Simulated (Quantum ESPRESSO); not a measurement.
## GaP (F-43m): modes at Γ and the response to a field

Which modes does GaP (F-43m) have at the zone centre?

Method: DFT LDA, scalar-relativistic, plane waves, JTH PAW pseudopotentials, in Quantum ESPRESSO 7.5.

Experimental background.

For GaP, zinc blende (literature value (Ref. 21), 300 K), “Temperature dependence of the optical phonon reflection band in GaP” (2021, arxiv:2105.06662) quotes earlier work: Raman mode (TO at Gamma) 367.3 cm⁻¹; infrared mode (TO at Gamma) 366.3 ± 0.3 cm⁻¹.

Most raw output is cut from this account.

## Step 1: The starting structure

Symmetry: F-43m, No. 216, cubic system. The conventional cell has a = 5.451 Å, b = 5.451 Å, c = 5.451 Å, α = 90.00°, β = 90.00°, γ = 90.00°. Nearest to Ga lie 4 P at 2.36 Å. Nearest to P lie 4 Ga at 2.36 Å. Farther neighbours are not listed.

## Step 2: A first look

A cheap run with smearing and empty bands tells whether the crystal has a gap, which decides between fixed occupations and smearing later on.

Contents of probe.in:

```
&CONTROL
  calculation = 'scf'
  prefix      = 'x'
  outdir      = './tmp'
  pseudo_dir  = './pseudo'
  tprnfor     = .true.
  tstress     = .true.
  verbosity   = 'high'
/
&SYSTEM
  ibrav       = 0
  nat         = 2
  ntyp        = 2
  ecutwfc     = 60.0
  ecutrho     = 480.0
  occupations = 'smearing'
  smearing    = 'gaussian'
  degauss     = 0.01
/
&ELECTRONS
  conv_thr         = 1.0d-07
  mixing_beta      = 0.7
  electron_maxstep = 100
/
ATOMIC_SPECIES
 Ga     69.7230  Ga.upf
 P      30.9738  P.upf
CELL_PARAMETERS angstrom
    -2.725250000    0.000000000    2.725250000
     0.000000000    2.725250000    2.725250000
    -2.725250000    2.725250000    0.000000000
ATOMIC_POSITIONS crystal
 Ga     0.000000000   0.000000000   0.000000000
 P      0.250000000   0.250000000   0.250000000
K_POINTS automatic
 6 6 6 0 0 0
```

Command:

```console
> OMP_NUM_THREADS=1 mpirun -n 4 pw.x -nk 4 -in probe.in > probe.out
```

Wall time 3.7 s (4 MPI ranks of Arm Neoverse V1, shared host).

This step gave:

```yaml
volume_per_atom: 20.24 Å³
pressure: -2.841 GPa
gap_on_the_k_mesh: 1.491 eV
```

A gap of 1.5 eV opens on this mesh, so the crystal is taken as an insulator; the start stands at -2.8 GPa.

## Step 3: Relaxation

The relaxation runs at a cutoff a fifth above that of the response, since stress converges more slowly with the basis than frequencies do. Forces and stress are brought to rest with tight thresholds.

Contents of relax.in:

```
&CONTROL
  calculation   = 'vc-relax'
  prefix        = 'x'
  outdir        = './tmp'
  pseudo_dir    = './pseudo'
  tprnfor       = .true.
  tstress       = .true.
  forc_conv_thr = 2.0d-05
  etot_conv_thr = 1.0d-07
  nstep         = 40
/
&SYSTEM
  ibrav       = 0
  nat         = 2
  ntyp        = 2
  ecutwfc     = 72
  ecutrho     = 576.0
  occupations = 'fixed'
  nbnd        = 11
/
&ELECTRONS
  conv_thr         = 1.0d-11
  mixing_beta      = 0.7
  electron_maxstep = 100
/
&IONS
/
&CELL
  press_conv_thr = 0.2
/
ATOMIC_SPECIES
 Ga     69.7230  Ga.upf
 P      30.9738  P.upf
CELL_PARAMETERS angstrom
    -2.725250000    0.000000000    2.725250000
     0.000000000    2.725250000    2.725250000
    -2.725250000    2.725250000    0.000000000
ATOMIC_POSITIONS crystal
 Ga     0.000000000   0.000000000   0.000000000
 P      0.250000000   0.250000000   0.250000000
K_POINTS automatic
 8 8 8 0 0 0
```

Command:

```console
> OMP_NUM_THREADS=1 mpirun -n 4 pw.x -nk 4 -in relax.in > relax.out
```

Wall time 51 s (4 MPI ranks); 3.4 min of CPU time.

The steps of the relaxation:

```
step  energy less that of the first step (eV)  largest force (eV/Å)  pressure (GPa)  volume (Å³)
   1                                   0.0000                0.0000           -2.78        40.48
   2                                  -0.0079                0.0000           -1.64        39.91
   3                                  -0.0118                0.0000            0.11        39.11
   4                                  -0.0118                0.0000            0.00        39.16
   5                                  -0.0118                0.0000            0.00        39.16
   6                                  -0.0115                0.0000            0.00        39.16
```

```
conventional cell, symmetrised  before  after  change
                         a (Å)   5.451  5.391  -1.1 %
                         b (Å)   5.451  5.391  -1.1 %
                         c (Å)   5.451  5.391  -1.1 %
              volume (Å³/atom)   20.24  19.58  -3.3 %
```

Final coordinates:

```xyz
2
Lattice="-2.6953 0.0000 2.6953 0.0000 2.6953 2.6953 -2.6953 2.6953 0.0000" Properties=species:S:1:pos:R:3 pbc="T T T"
Ga    0.0000    0.0000    0.0000
P    -1.3476    1.3476    1.3476
```

The last row of the table of steps is pw.x's closing run on a basis chosen anew for the final cell, so its energy can jump.

This step gave:

```
volume per atom   : 19.58 Å³
pressure          : -0.002 GPa
gap on the k-mesh : 1.430 eV
```

The volume changes by -3.3 % from the cell with which this run began.

## Step 4: Self-consistent run for the response

Perturbation theory inherits every error of the wavefunctions, so the threshold is set near the limit of the arithmetic. With a gap, occupations are fixed, which also allows the response to an electric field.

Contents of scf.in:

```
&CONTROL
  calculation = 'scf'
  prefix      = 'x'
  outdir      = './tmp'
  pseudo_dir  = './pseudo'
  tprnfor     = .true.
  tstress     = .true.
/
&SYSTEM
  ibrav       = 0
  nat         = 2
  ntyp        = 2
  ecutwfc     = 60.0
  ecutrho     = 480.0
  occupations = 'fixed'
  nbnd        = 11
/
&ELECTRONS
  conv_thr         = 1.0d-12
  mixing_beta      = 0.7
  electron_maxstep = 100
/
ATOMIC_SPECIES
 Ga     69.7230  Ga.upf
 P      30.9738  P.upf
CELL_PARAMETERS angstrom
    -2.695291197    0.000000000    2.695291197
     0.000000000    2.695291197    2.695291197
    -2.695291197    2.695291197    0.000000000
ATOMIC_POSITIONS crystal
 Ga     0.000000000   0.000000000   0.000000000
 P      0.250000000   0.250000000   0.250000000
K_POINTS automatic
 8 8 8 0 0 0
```

Command:

```console
> OMP_NUM_THREADS=1 mpirun -n 4 pw.x -nk 4 -in scf.in > scf.out
```

The job ended after 6.7 s (4 MPI ranks).

Read from the output:

```
pressure : 0.032 GPa
```

The cell stands at 0.032 GPa, close enough for phonons.

## Step 5: Linear response at Γ

At q = 0 one unit cell holds all displacements; symmetry groups them into irreducible representations that are solved one by one. The response to a field gives ε∞ and the Born charges, which polar modes need.

Contents of ph.in:

```
phonons
&INPUTPH
  prefix = 'x'
  outdir = './tmp'
  fildyn = 'g.dyn'
  tr2_ph = 1.0d-18
  epsil  = .true.
/
0.000000000000 0.000000000000 0.000000000000
```

Command:

```console
> OMP_NUM_THREADS=1 mpirun -n 4 ph.x -nk 4 -in ph.in > ph.out
```

Run time: 1.8 min. Hardware: 4 MPI ranks.

This step gave:

```
miss of the charge sum rule                                       : 0.1233 e
largest acoustic frequency at the zone centre before the sum rule : 1.33 cm⁻¹
highest optical zone-centre mode (no LO-TO term)                  : 364.9 cm⁻¹
lowest optical zone-centre mode                                   : 364.9 cm⁻¹
mean high-frequency dielectric constant                           : 11.56
largest Born charge in size (third of the trace)                  : 2.178 e
```

Born charge (rows field, columns displacement), before the sum rule (e), principal values of the symmetric part by kind of site:

```
atom  atoms with these values    low  middle   high   mean
 Ga1                        1   2.05    2.05   2.05   2.05
  P2                        1  -2.18   -2.18  -2.18  -2.18
```

In full for Ga1:

```
2.05 0.00 0.00
0.00 2.05 0.00
0.00 0.00 2.05
```

High-frequency dielectric tensor:

```
11.56  0.00  0.00
 0.00 11.56  0.00
 0.00  0.00 11.56
```

The acoustic modes at Γ come out as far as 1.3 cm⁻¹ from zero, where they should vanish, a small numerical error; the Born charges miss their sum rule by 0.12 e, too much: mesh or cutoff is short for the field response.

## Step 6: Modes with the sum rule

A rigid shift of the crystal must cost nothing, but grids and finite bases break this; the acoustic sum rule is imposed before the matrix is diagonalised again. With Born charges the intensities follow, and the static dielectric tensor.

Contents of dynmat.in:

```
&INPUT
  fildyn = 'g.dyn'
  asr    = 'simple'
  fileig = 'dynmat.eig'
  lperm  = .true.
/
```

Command:

```console
> dynmat.x -in dynmat.in > dynmat.out
```

Elapsed: 0.44 s, on 1 thread.

Read from the output:

| Item | Value |
| --- | --- |
| mean static dielectric constant | 13.53 |

Unit eigenvectors of the mass-weighted matrix after the sum rule; no LO-TO term. The modes at Γ (shares of kinetic energy by element, %):

```
mode  frequency (cm⁻¹)  symmetry  Ga %  P %
   1               0.0  acoustic    69   31
   2               0.0  acoustic    69   31
   3               0.0  acoustic    69   31
   4             365.0        T2    31   69
   5             365.0        T2    31   69
   6             365.0        T2    31   69
```

Displacements in mode 6 (365.0 cm⁻¹), the largest set to 1:
```
Ga1  0.00  0.00 -0.44
P2   0.00  0.00  1.00
```

Degenerate modes summed, no LO-TO term. Lines of the infrared spectrum (strongest = 100):

```
position (cm⁻¹)  lines merged  label  IR intensity, relative
            365             3     T2                     100
```

Static dielectric tensor (ions relaxed, fixed cell):

```
13.53  0.00  0.00
 0.00 13.53  0.00
 0.00  0.00 13.53
```

The rule moves no optical mode by more than 0.1 cm⁻¹.

## Step 7: The LO-TO splitting (1 0 0)

A longitudinal polar mode sets up a macroscopic field that stiffens it; the term hangs on the direction from which q goes to zero.

Contents of dynmat.in:

```
&INPUT
  fildyn = 'g.dyn'
  asr    = 'simple'
  fileig = 'dynmat.eig'
  q(1)   = 1.0
  q(2)   = 0.0
  q(3)   = 0.0
/
```

Command:

```console
> dynmat.x -in dynmat.in > dynmat.out
```

It took 0.44 s on 1 thread.

Numbers from this step:

- highest mode moved by the LO-TO term: 394.8 cm⁻¹

Zone-centre frequencies as printed; negative means imaginary. Modes:

```
mode  frequency (cm⁻¹)
   1                 0
   2                 0
   3                 0
   4             364.9
   5             364.9
   6             394.8
```

The field moves one mode, from 365 to 395 cm⁻¹; the others stay.

## Step 8: Summary of results

```yaml
space_group_after_relaxation: F-43m
volume_per_atom: 19.6 Å³
gap_on_the_k_mesh: 1.43 eV
highest_optical_zone_centre_mode_no_lo_to_term: 364.9 cm⁻¹
highest_mode_moved_by_the_lo_to_term_probably_not_converged_in_the_k_mesh: 394.8 cm⁻¹
mean_high_frequency_dielectric_constant_probably_not_converged_in_the_k_mesh: 11.6
largest_born_charge_in_size_third_of_the_trace_probably_not_converged_in_the_k_mesh: 2.18 e
mean_static_dielectric_constant_probably_not_converged_in_the_k_mesh: 13.5
imaginary_optical_modes_at_the_zone_centre_no_q_mesh_in_this_session: none
```

**Reading.** At the LDA level the optical modes of GaP (F-43m) at the zone centre (no LO-TO term) lie at 365 cm⁻¹. Along the directions run, the highest mode that the macroscopic field moves lies at 395 cm⁻¹. Lattice motion raises the mean dielectric constant from 11.56 to 13.53. The Born charges miss their sum rule by 0.12 e, a sign that the k mesh or the cutoff is short for the field response. ε∞, the Born charges and what follows from them are probably not converged in the k mesh. The Lyddane-Sachs-Teller relation holds: (ωLO/ωTO)² is 1.17 and ε₀/ε∞ is 1.17. These are harmonic frequencies at zero temperature: anharmonic shifts and linewidths and thermal expansion are left out.

Calculation against experiment:

| quantity | measured | LDA JTH, Quantum ESPRESSO |
| --- | --- | --- |
| Raman mode, TO at Gamma (cm⁻¹) | 367.3 | 365 (-0.6 %) |
| infrared mode, TO at Gamma (cm⁻¹) | 366.3 | 365 (-0.4 %) |

Measured values from arxiv:2105.06662 (2021).

**Verdict.** The Raman mode is off by -0.6 %: good agreement. The infrared mode is off by -0.4 %: good agreement. The grades are ours: good and fair within 3 and 7 % for the Raman mode and 3 and 7 % for the infrared mode. For Raman mode and infrared mode the calculation has a static lattice, without zero-point motion or thermal expansion (measured at up to 300 K). Limits of convergence are named above.

[Host names and launcher messages were left out of these logs when they were recorded.]

[Logs are printed without paths, hosts, clocks, repeated set-up lines and the standing remarks that a program may print on its own settings, such as how far it seeks lower states.]

[Hosts, paths, dates, database ids (printed as entryN), source tags and the programs' standing remarks are cut or masked in the printed files.]
